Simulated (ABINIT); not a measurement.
# Quasiparticle gap of LiBr (Fm-3m) in ABINIT, part 2 of 3

Aim: the G0W0 gap of LiBr (Fm-3m) on PBE, step by step.

ABINIT 10.8.3; PBE and many-body steps on it, plane waves. Known limits of the many-body steps: not at the basis limit; no spin-orbit coupling; coarse k mesh.

So far. Step 2 (Ground state): The gap is direct, at Γ.

## (3) Bands along the symmetry lines

Level of this step: DFT, PBE, plane waves, norm-conserving pseudopotentials (ABINIT).

Levels along a band path, at the cheap level, show where the edges lie and whether the meshes to come will hold them.

Input file run.abi:

```
acell 3*1.0 Angstrom
rprim 
  0.000000000000 2.750650000000 2.750650000000
  2.750650000000 0.000000000000 2.750650000000
  2.750650000000 2.750650000000 0.000000000000
ntypat 2
znucl 3 35
natom 2
typat 1 2
xred 
  0.000000000000 0.000000000000 0.000000000000
  0.500000000000 0.500000000000 0.500000000000
pp_dirpath "pseudos"
pseudos "Li.upf, Br.upf"
ecut 33
iscf -2
irdden 1
kptopt 0
nkpt 50
kpt 
  0.00000000 0.00000000 0.00000000
  0.06250000 0.00000000 0.06250000
  0.12500000 0.00000000 0.12500000
  0.18750000 0.00000000 0.18750000
  0.25000000 0.00000000 0.25000000
  0.31250000 0.00000000 0.31250000
  0.37500000 0.00000000 0.37500000
  0.43750000 0.00000000 0.43750000
  0.50000000 0.00000000 0.50000000
  0.51562500 0.03125000 0.51562500
  0.53125000 0.06250000 0.53125000
  0.54687500 0.09375000 0.54687500
  0.56250000 0.12500000 0.56250000
  0.57812500 0.15625000 0.57812500
  0.59375000 0.18750000 0.59375000
  0.60937500 0.21875000 0.60937500
  0.62500000 0.25000000 0.62500000
  0.37500000 0.37500000 0.75000000
  0.32812500 0.32812500 0.65625000
  0.28125000 0.28125000 0.56250000
  0.23437500 0.23437500 0.46875000
  0.18750000 0.18750000 0.37500000
  0.14062500 0.14062500 0.28125000
  0.09375000 0.09375000 0.18750000
  0.04687500 0.04687500 0.09375000
  0.00000000 0.00000000 0.00000000
  0.06250000 0.06250000 0.06250000
  0.12500000 0.12500000 0.12500000
  0.18750000 0.18750000 0.18750000
  0.25000000 0.25000000 0.25000000
  0.31250000 0.31250000 0.31250000
  0.37500000 0.37500000 0.37500000
  0.43750000 0.43750000 0.43750000
  0.50000000 0.50000000 0.50000000
  0.50000000 0.46875000 0.53125000
  0.50000000 0.43750000 0.56250000
  0.50000000 0.40625000 0.59375000
  0.50000000 0.37500000 0.62500000
  0.50000000 0.34375000 0.65625000
  0.50000000 0.31250000 0.68750000
  0.50000000 0.28125000 0.71875000
  0.50000000 0.25000000 0.75000000
  0.50000000 0.21875000 0.71875000
  0.50000000 0.18750000 0.68750000
  0.50000000 0.15625000 0.65625000
  0.50000000 0.12500000 0.62500000
  0.50000000 0.09375000 0.59375000
  0.50000000 0.06250000 0.56250000
  0.50000000 0.03125000 0.53125000
  0.50000000 0.00000000 0.50000000
istwfk *1
nband 12
nbdbuf 2
tolwfr 1e-08
nstep 40
prtwf 0
prtvol 0
indata_prefix "in"
outdata_prefix "out"
tmpdata_prefix "tmp"
```

The run is started by

```console
$ OMP_NUM_THREADS=1 mpirun -n 4 abinit run.abi > log
```

Numbers of over 12 decimals in the logs are rounded to 6 here.

What it wrote:

```text
.Version 10.8.3 of ABINIT. v10.8.2 released Aug 2026.

 Symmetries : space group Fm -3 m (#225); Bravais cF (face-center cubic)
[... echo of the input left out ...]
== DATASET  1 ==================================================================
-   mpi_nproc: 4, omp_nthreads: 1 (-1 if OMP is not activated)

--- !DatasetInfo
iteration_state: {dtset: 1, }
dimensions: {natom: 2, nkpt: 50, mband: 12, nsppol: 1, nspinor: 1, nspden: 1, mpw: 2637, }
cutoff_energies: {ecut:  33.0, pawecutdg:  -1.0, }
electrons: {nelect:   1.00000000E+01, charge:   0.00000000E+00, occopt:   1.00000000E+00, tsmear:   1.00000000E-02, }

 Real(R)+Recip(G) space primitive vectors, cartesian coordinates (Bohr,Bohr^-1):
 R(1)=  0.0000000  5.1979752  5.1979752  G(1)= -0.0961913  0.0961913  0.0961913
 R(2)=  5.1979752  0.0000000  5.1979752  G(2)=  0.0961913 -0.0961913  0.0961913
 R(3)=  5.1979752  5.1979752  0.0000000  G(3)=  0.0961913  0.0961913 -0.0961913
 Unit cell volume ucvol=  2.8088762E+02 bohr^3
 Angles (23,13,12)=  6.00000000E+01  6.00000000E+01  6.00000000E+01 degrees

 getcut: wavevector=  0.0000  0.0000  0.0000  ngfft=  40  40  40
         ecut(hartree)=     33.000   => boxcut(ratio)=   2.10421

--- Pseudopotential description ------------------------------------------------
- Li Generated using ONCVPSP code by D. R. Hamann
-  3.00000   3.00000  171031                  znucl, zion, pspdat
12 -101130 1 -1 1944                          pspcod,pspxc,lmax,lloc,mmax
     nproj     2     2     0
  pspatm : epsatm=    2.74360059
         --- l  ekb(1:nproj) -->
             0   -4.951544   -1.544797
             1   -2.250661   -0.474685
 pspatm: atomic psp has been read  and splines computed

- Br Generated using ONCVPSP code by D. R. Hamann
- 35.00000   7.00000  171031                  znucl, zion, pspdat
12 -101130 2 -1 1098                          pspcod,pspxc,lmax,lloc,mmax
     nproj     2     2     2
  pspatm : epsatm=   11.64859065
         --- l  ekb(1:nproj) -->
             0    8.455549    0.878460
[...]
pspatm: atomic psp has been read  and splines computed

--------------------------------------------------------------------------------

================================================================================
 prteigrs : about to open file out_EIG
 Non-SCF case, kpt    1 (  0.00000  0.00000  0.00000), residuals and eigenvalues=
  2.47E-09  5.81E-09  1.33E-09  1.89E-09  5.30E-09  8.12E-09  2.68E-09  4.27E-09
  7.24E-09  7.81E-09  5.92E-08  1.03E-07
 -1.6073E+00 -4.7083E-01  2.2829E-02  2.2829E-02  2.2829E-02  2.0430E-01
  4.0939E-01  4.0939E-01  4.0939E-01  4.7298E-01  4.7298E-01  4.7298E-01
 Non-SCF case, kpt    2 (  0.06250  0.00000  0.06250), residuals and eigenvalues=
  7.03E-09  1.48E-09  3.19E-09  1.94E-09  3.64E-09  4.61E-09  6.64E-09  8.99E-10
  3.12E-09  3.66E-09  1.95E-09  3.57E-06
 -1.6072E+00 -4.7003E-01  1.7366E-02  2.0952E-02  2.0952E-02  2.1225E-01
[...]
Non-SCF case, kpt    3 (  0.12500  0.00000  0.12500), residuals and eigenvalues=
  4.49E-09  8.29E-09  9.25E-10  1.15E-09  1.68E-09  7.44E-09  2.08E-09  5.65E-09
  7.92E-09  9.27E-09  8.72E-09  9.05E-05
[...]
Non-SCF case, kpt   49 (  0.50000  0.03125  0.53125), residuals and eigenvalues=
[...]
Non-SCF case, kpt   50 (  0.50000  0.00000  0.50000), residuals and eigenvalues=
[...]
-1.6072E+00 -4.4658E-01 -8.2814E-02 -1.8860E-02 -1.8860E-02  2.5238E-01
  2.8458E-01  4.4981E-01  4.7990E-01  4.7990E-01  6.0339E-01  6.6821E-01

--- !ResultsGS
iteration_state: {dtset: 1, }
comment   : Summary of ground state results
lattice_vectors:
- [  0.0000000,   5.1979752,   5.1979752, ]
- [  5.1979752,   0.0000000,   5.1979752, ]
- [  5.1979752,   5.1979752,   0.0000000, ]
lattice_lengths: [   7.35105,    7.35105,    7.35105, ]
lattice_angles: [ 60.000,  60.000,  60.000, ] # degrees, (23, 13, 12)
lattice_volume:   2.8088762E+02
convergence: {deltae:  0.000E+00, res2:  0.000E+00, residm:  9.943E-09, diffor:  0.000E+00, }
etotal    :  -2.30510544E+01
entropy   :   0.00000000E+00
fermie    :   2.28292420E-02
cartesian_stress_tensor: null
pressure_GPa: null
xred      :
- [  0.0000E+00,   0.0000E+00,   0.0000E+00, Li]
- [  5.0000E-01,   5.0000E-01,   5.0000E-01, Br]
cartesian_forces: null
force_length_stats: {min: null, max: null, mean: null, }

 Integrated electronic density in atomic spheres:
 ------------------------------------------------
 Atom  Sphere_radius  Integrated_density
[...]
================================================================================

 ----iterations are completed or convergence reached----

 Mean square residual over all n,k,spin=   43.051E-10; max=  99.430E-10
 reduced coordinates (array xred) for    2 atoms
       0.000000000000      0.000000000000      0.000000000000
       0.500000000000      0.500000000000      0.500000000000

 cartesian coordinates (angstrom) at end:
[...]
length scales=  1.889726125908  1.889726125908  1.889726125908 bohr
              =  1.000000000000  1.000000000000  1.000000000000 angstroms
 prteigrs : about to open file out_EIG
 Eigenvalues (hartree) for nkpt=  50  k points:
 kpt#   1, nband= 12, wtk=  1.00000, kpt=  0.0000  0.0000  0.0000 (reduced coord)
[...]
kpt#   2, nband= 12, wtk=  1.00000, kpt=  0.0625  0.0000  0.0625 (reduced coord)
[...]
kpt#   3, nband= 12, wtk=  1.00000, kpt=  0.1250  0.0000  0.1250 (reduced coord)
[...]
kpt#  49, nband= 12, wtk=  1.00000, kpt=  0.5000  0.0313  0.5313 (reduced coord)
  -1.60719   -0.44659   -0.08235   -0.01972   -0.01886    0.25358    0.28634    0.44828
   0.47317    0.48074    0.60956    0.66665
 kpt#  50, nband= 12, wtk=  1.00000, kpt=  0.5000  0.0000  0.5000 (reduced coord)
  -1.60719   -0.44658   -0.08281   -0.01886   -0.01886    0.25238    0.28458    0.44981
   0.47990    0.47990    0.60339    0.66821

== END DATASET(S) ==============================================================
================================================================================

 -outvars: echo values of variables after computation  --------
            nband          12
             nkpt          50
          spgroup         225
 [... the other variables as echoed above ...]

 Calculation completed.
```

Run time: 5.4 s. Hardware: 4 MPI ranks of Intel Xeon Platinum 8488C (Sapphire Rapids), shared host; peak memory 0.3 GiB.

Numbers from this step:

```
gap                        : 4.933 eV
k of the valence top       : 0.0938, 0.0938, 0.1875
k of the conduction bottom : 0, 0, 0
least direct gap           : 4.938 eV
```

The gap is 4.933 eV, −0.005 eV from the run before at this level.

The electronic bands at the labelled points (eV, zero at the top of the highest filled band; v1 is the highest filled band, c1 the lowest empty one):

| point | v4 | v3 | v2 | v1 | c1 | c2 | c3 | c4 |
| --- | --- | --- | --- | --- | --- | --- | --- | --- |
| Γ | -13.44 | 0.00 | 0.00 | 0.00 | 4.93 | 10.51 | 10.51 | 10.51 |
| halfway | -13.13 | -1.59 | -0.62 | -0.62 | 7.16 | 8.25 | 8.36 | 11.05 |
| X | -12.78 | -2.88 | -1.14 | -1.14 | 6.24 | 7.12 | 11.61 | 12.43 |
| halfway | -12.78 | -2.78 | -1.38 | -1.07 | 6.42 | 7.54 | 11.30 | 11.59 |
| U | -12.80 | -2.49 | -1.85 | -0.86 | 6.64 | 8.73 | 10.30 | 10.57 |
| jump to K | -12.80 | -2.49 | -1.85 | -0.86 | 6.64 | 8.73 | 10.30 | 10.57 |
| halfway | -13.12 | -1.81 | -0.90 | -0.09 | 6.72 | 8.86 | 8.96 | 9.34 |
| Γ | -13.44 | 0.00 | 0.00 | 0.00 | 4.93 | 10.51 | 10.51 | 10.51 |
| halfway | -13.21 | -1.68 | -0.14 | -0.14 | 5.97 | 9.20 | 9.20 | 9.74 |
| L | -12.97 | -2.88 | -0.27 | -0.27 | 5.62 | 8.11 | 8.11 | 11.75 |
| halfway | -12.88 | -2.60 | -1.34 | -0.61 | 7.06 | 7.88 | 9.22 | 10.67 |
| W | -12.78 | -2.14 | -2.14 | -1.14 | 8.01 | 8.57 | 9.45 | 9.45 |
| halfway | -12.78 | -2.68 | -1.47 | -1.14 | 6.76 | 7.83 | 10.60 | 10.98 |
| X | -12.78 | -2.88 | -1.14 | -1.14 | 6.24 | 7.12 | 11.61 | 12.43 |

The electronic bands as a text plot (rows in eV, shown from -8.0 to 10.6 only):

```
   10.2 |++++     +       ++       ++++++++  ++        ++  ++
    9.4 |  ++   ++         ++++++++++    ++++         +++++ +
    8.6 |    +++         ++ +++++            +++    ++   ++++
    7.9 |     ++++     ++                       ++++++++++++ ++
    7.1 |     +++++++++    ++++++                     +     ++ ++
    6.3 |    +    +++++++++      ++         +       ++        +++
    5.5 |  ++                      +++   +++ +++++++
    4.8 |++                           +++
    4.0 |
    3.2 |
    2.4 |
    1.7 |
    0.9 |
    0.1 |****                 *******************
   -0.7 |  ********     ******  *****    **      ********
   -1.4 |    ***   *******  **** **        **         ** ********
   -2.2 |       ***      ********            ***       ******
   -3.0 |          ******                       *******      ****
   -3.7 |
   -4.5 |
   -5.3 |
   -6.1 |
   -6.8 |
   -7.6 |
         Γ           X  U|K            Γ         L        W     X
```

## (4) Empty states on the mesh, 4×4×4 mesh, 40 bands

The sums over transitions need many empty states on a uniform mesh; this step solves for them.

Input file run.abi:

```
acell 3*1.0 Angstrom
rprim 
  0.000000000000 2.750650000000 2.750650000000
  2.750650000000 0.000000000000 2.750650000000
  2.750650000000 2.750650000000 0.000000000000
ntypat 2
znucl 3 35
natom 2
typat 1 2
xred 
  0.000000000000 0.000000000000 0.000000000000
  0.500000000000 0.500000000000 0.500000000000
pp_dirpath "pseudos"
pseudos "Li.upf, Br.upf"
ecut 33
ngkpt 4 4 4
nshiftk 1
shiftk 0 0 0
kptopt 1
chksymbreak 0
iscf -2
irdden 1
istwfk *1
nband 40
nbdbuf 4
tolwfr 1e-09
nstep 60
prtvol 0
indata_prefix "in"
outdata_prefix "out"
tmpdata_prefix "tmp"
```

What it wrote:

```text
.Version 10.8.3 of ABINIT. v10.8.2 released Aug 2026.

 Symmetries : space group Fm -3 m (#225); Bravais cF (face-center cubic)
[... echo of the input left out ...]
== DATASET  1 ==================================================================
-   mpi_nproc: 4, omp_nthreads: 1 (-1 if OMP is not activated)

--- !DatasetInfo
iteration_state: {dtset: 1, }
dimensions: {natom: 2, nkpt: 8, mband: 40, nsppol: 1, nspinor: 1, nspden: 1, mpw: 2637, }
cutoff_energies: {ecut:  33.0, pawecutdg:  -1.0, }
electrons: {nelect:   1.00000000E+01, charge:   0.00000000E+00, occopt:   1.00000000E+00, tsmear:   1.00000000E-02, }

 Real(R)+Recip(G) space primitive vectors, cartesian coordinates (Bohr,Bohr^-1):
 R(1)=  0.0000000  5.1979752  5.1979752  G(1)= -0.0961913  0.0961913  0.0961913
 R(2)=  5.1979752  0.0000000  5.1979752  G(2)=  0.0961913 -0.0961913  0.0961913
 R(3)=  5.1979752  5.1979752  0.0000000  G(3)=  0.0961913  0.0961913 -0.0961913
 Unit cell volume ucvol=  2.8088762E+02 bohr^3
 Angles (23,13,12)=  6.00000000E+01  6.00000000E+01  6.00000000E+01 degrees

 getcut: wavevector=  0.0000  0.0000  0.0000  ngfft=  40  40  40
         ecut(hartree)=     33.000   => boxcut(ratio)=   2.10421

--- Pseudopotential description ------------------------------------------------
- Li Generated using ONCVPSP code by D. R. Hamann
-  3.00000   3.00000  171031                  znucl, zion, pspdat
12 -101130 1 -1 1944                          pspcod,pspxc,lmax,lloc,mmax
     nproj     2     2     0
  pspatm : epsatm=    2.74360059
         --- l  ekb(1:nproj) -->
             0   -4.951544   -1.544797
             1   -2.250661   -0.474685
 pspatm: atomic psp has been read  and splines computed

- Br Generated using ONCVPSP code by D. R. Hamann
- 35.00000   7.00000  171031                  znucl, zion, pspdat
12 -101130 2 -1 1098                          pspcod,pspxc,lmax,lloc,mmax
     nproj     2     2     2
  pspatm : epsatm=   11.64859065
         --- l  ekb(1:nproj) -->
             0    8.455549    0.878460
[...]
pspatm: atomic psp has been read  and splines computed

--------------------------------------------------------------------------------

================================================================================
 prteigrs : about to open file out_EIG
 Non-SCF case, kpt    1 (  0.00000  0.00000  0.00000), residuals and eigenvalues=
  9.78E-10  9.76E-10  5.79E-11  7.21E-11  5.61E-10  5.31E-10  1.29E-10  3.85E-10
  4.49E-10  1.07E-10  7.39E-11  4.14E-10  1.48E-10  3.34E-10  2.35E-10  1.22E-10
  1.34E-10  1.57E-10  5.47E-10  8.83E-11  1.17E-10  1.11E-10  5.65E-10  6.44E-10
[...]
-1.6073E+00 -4.7083E-01  2.2829E-02  2.2829E-02  2.2829E-02  2.0430E-01
  4.0939E-01  4.0939E-01  4.0939E-01  4.7298E-01  4.7298E-01  4.7298E-01
  5.0909E-01  5.0909E-01  5.3549E-01  8.4102E-01  1.1043E+00  1.1043E+00
  1.1043E+00  1.1262E+00  1.1262E+00  1.1262E+00  1.2458E+00  1.2458E+00
  1.2503E+00  1.2503E+00  1.2503E+00  1.4337E+00  1.4337E+00  1.4337E+00
  1.4821E+00  1.5348E+00  1.5348E+00  1.7013E+00  1.7013E+00  1.7013E+00
  1.7312E+00  1.7312E+00  1.7312E+00  1.7398E+00
 prteigrs : prtvol=0 or 1, do not print more k-points.

--- !ResultsGS
iteration_state: {dtset: 1, }
comment   : Summary of ground state results
lattice_vectors:
- [  0.0000000,   5.1979752,   5.1979752, ]
- [  5.1979752,   0.0000000,   5.1979752, ]
- [  5.1979752,   5.1979752,   0.0000000, ]
lattice_lengths: [   7.35105,    7.35105,    7.35105, ]
lattice_angles: [ 60.000,  60.000,  60.000, ] # degrees, (23, 13, 12)
lattice_volume:   2.8088762E+02
convergence: {deltae:  0.000E+00, res2:  0.000E+00, residm:  9.832E-10, diffor:  0.000E+00, }
etotal    :  -2.30510544E+01
entropy   :   0.00000000E+00
fermie    :   2.28292420E-02
cartesian_stress_tensor: null
pressure_GPa: null
xred      :
- [  0.0000E+00,   0.0000E+00,   0.0000E+00, Li]
- [  5.0000E-01,   5.0000E-01,   5.0000E-01, Br]
cartesian_forces: null
force_length_stats: {min: null, max: null, mean: null, }

 Integrated electronic density in atomic spheres:
 ------------------------------------------------
 Atom  Sphere_radius  Integrated_density
[...]
================================================================================

 ----iterations are completed or convergence reached----

 Mean square residual over all n,k,spin=   39.431E-11; max=  98.322E-11
 reduced coordinates (array xred) for    2 atoms
       0.000000000000      0.000000000000      0.000000000000
       0.500000000000      0.500000000000      0.500000000000

 cartesian coordinates (angstrom) at end:
    1      0.000000     0.000000     0.000000
    2      2.750650     2.750650     2.750650
 length scales=  1.889726125908  1.889726125908  1.889726125908 bohr
              =  1.000000000000  1.000000000000  1.000000000000 angstroms
 prteigrs : about to open file out_EIG
 Eigenvalues (hartree) for nkpt=   8  k points:
 kpt#   1, nband= 40, wtk=  0.01563, kpt=  0.0000  0.0000  0.0000 (reduced coord)
[...]
1.25034    1.25034    1.25034    1.43374    1.43374    1.43374    1.48205    1.53480
   1.53480    1.70130    1.70130    1.70130    1.73116    1.73116    1.73116    1.73982
 prteigrs : prtvol=0 or 1, do not print more k-points.

== END DATASET(S) ==============================================================
================================================================================

 -outvars: echo values of variables after computation  --------
            nband          40
             nkpt           8
          spgroup         225
 [... the other variables as echoed above ...]

 Calculation completed.
```

Run time: 4.9 s. Hardware: 4 MPI ranks; peak memory 0.29 GiB; 19 s of CPU time.

This step gave:

* gap: 4.938 eV
* k of the valence top: 0, 0, 0
* k of the conduction bottom: 0, 0, 0
* least direct gap: 4.938 eV
* k points computed: 8
* lowest point of the top converged band, above the valence top: 41.71 eV

On this mesh the gap is 4.938 eV.

## (5) Screening, 4×4×4 mesh, 36 bands, screening to 108.8 eV

The RPA dielectric matrix is built and inverted for each q.

This step: RPA screening on PBE, plane waves, norm-conserving pseudopotentials.

Changes to run.abi since step 4:

```diff
@@ -20,10 +20,11 @@
 chksymbreak 0
-iscf -2
-irdden 1
 istwfk *1
-nband 40
-nbdbuf 4
-tolwfr 1e-09
-nstep 60
-prtvol 0
+occopt 1
+irdwfk 1
+optdriver 3
+nband 36
+ecuteps 4
+inclvkb 2
+awtr 1
+symchi 1
 indata_prefix "in"
```

What it wrote:

```text
.Version 10.8.3 of ABINIT. v10.8.2 released Aug 2026.

 Symmetries : space group Fm -3 m (#225); Bravais cF (face-center cubic)
[... echo of the input left out ...]
== DATASET  1 ==================================================================
-   mpi_nproc: 4, omp_nthreads: 1 (-1 if OMP is not activated)

--- !DatasetInfo
iteration_state: {dtset: 1, }
dimensions: {natom: 2, nkpt: 8, mband: 36, nsppol: 1, nspinor: 1, nspden: 1, mpw: 2637, }
cutoff_energies: {ecut:  33.0, pawecutdg:  -1.0, }
electrons: {nelect:   1.00000000E+01, charge:   0.00000000E+00, occopt:   1.00000000E+00, tsmear:   1.00000000E-02, }

 SCREENING: Calculation of the susceptibility and dielectric matrices

 Based on a program developped by R.W. Godby, V. Olevano, G. Onida, and L. Reining.
 Incorporated in ABINIT by V. Olevano, G.-M. Rignanese, and M. Torrent.
.Using double precision arithmetic ; gwpc =  8

[... cell and pseudopotentials left out ...]
--------------------------------------------------------------------------------

 ==== K-mesh for the wavefunctions ====
 Number of points in the irreducible wedge :     8
[... list of points left out ...]
 Together with 48 symmetry operations and time-reversal symmetry
 yields    64 points in the full Brillouin Zone.

 ==== Q-mesh for the screening function ====
 Number of points in the irreducible wedge :     8
[... list of points left out ...]
 Together with 48 symmetry operations and time-reversal symmetry
 yields    64 points in the full Brillouin Zone.

 setmesh: FFT mesh size selected  =    25x   25x   25
          total number of points  =        15625

 vcoul_init : cutoff-mode = AUXILIARY_FUNCTION
 q-points for optical limit:   1
     1)      0.000010    0.000020    0.000030

- screening: taking advantage of time-reversal symmetry
- Maximum band index for partially occupied states nbvw = 5
- Remaining bands to be divided among processors   nbcw = 31
- Number of bands treated by each node ~7

 Number of electrons calculated from density =   10.0000; Expected =   10.0000
 average of density, n =  0.035601
 r_s =    1.8857
 omega_plasma =   18.2008 [eV]

 calculating chi0 at frequencies [eV] :
  1    0.000000E+00    0.000000E+00
  2    0.000000E+00    1.820075E+01

--------------------------------------------------------------------------------
  q-point number  1        q = ( 0.000000, 0.000000, 0.000000) [r.l.u.]
--------------------------------------------------------------------------------
[... chi0 elements left out ...]
 For q-point:  0.000010 0.000020 0.000030
  dielectric constant =   3.3374
  dielectric constant without local fields =   3.9480

  Average fulfillment of the sum rule on Im[epsilon] for q-point    1 :     63.00  [%]
[... wings left out ...]
  q-point number  2        q = ( 0.250000, 0.000000, 0.000000) [r.l.u.]
--------------------------------------------------------------------------------
[... chi0 elements left out ...]
  Average fulfillment of the sum rule on Im[epsilon] for q-point    2 :     81.53  [%]

 [... 6 further q-points ...]
```

Run time: 3.3 s. Hardware: 4 MPI ranks; peak memory 0.45 GiB; 12 s of CPU time.

Numbers from this step:

* ε∞ with local fields, on this mesh, along the program's q direction: 3.337
* the same without local fields: 3.948
* plasma frequency: 18.20 eV
* plane waves in the screening matrix: 113

Local fields lower ε∞ by 15 %. On a Γ-centred mesh this coarse the value itself is usually too large, while a short band sum pulls it down.

(Part 2 of 3 ends here.)

[Paths, hosts, dates, memory and timing lines, banners, echoed tables and standing remarks are left out of the program output.]

[Logs are printed without paths, hosts, clocks, repeated set-up lines and the standing remarks that a program may print on its own settings, such as how far it seeks lower states.]

[Runs of the session that timed out or met a known fault of the program may be left out.]

[Hosts, paths, dates, database ids (printed as entryN), source tags and the programs' standing remarks are cut or masked in the printed files.]

[G0W0 gaps are taken among the corrected bands and points alone; a level outside them can change the order at an edge.]

[Where the unnamed code stands beside ABINIT at settings called matched, ABINIT's density can come from a denser mesh and the files from another edition; pairs whose starting gaps differed by over 0.03 eV were left out, so agreement reads better than it is.]
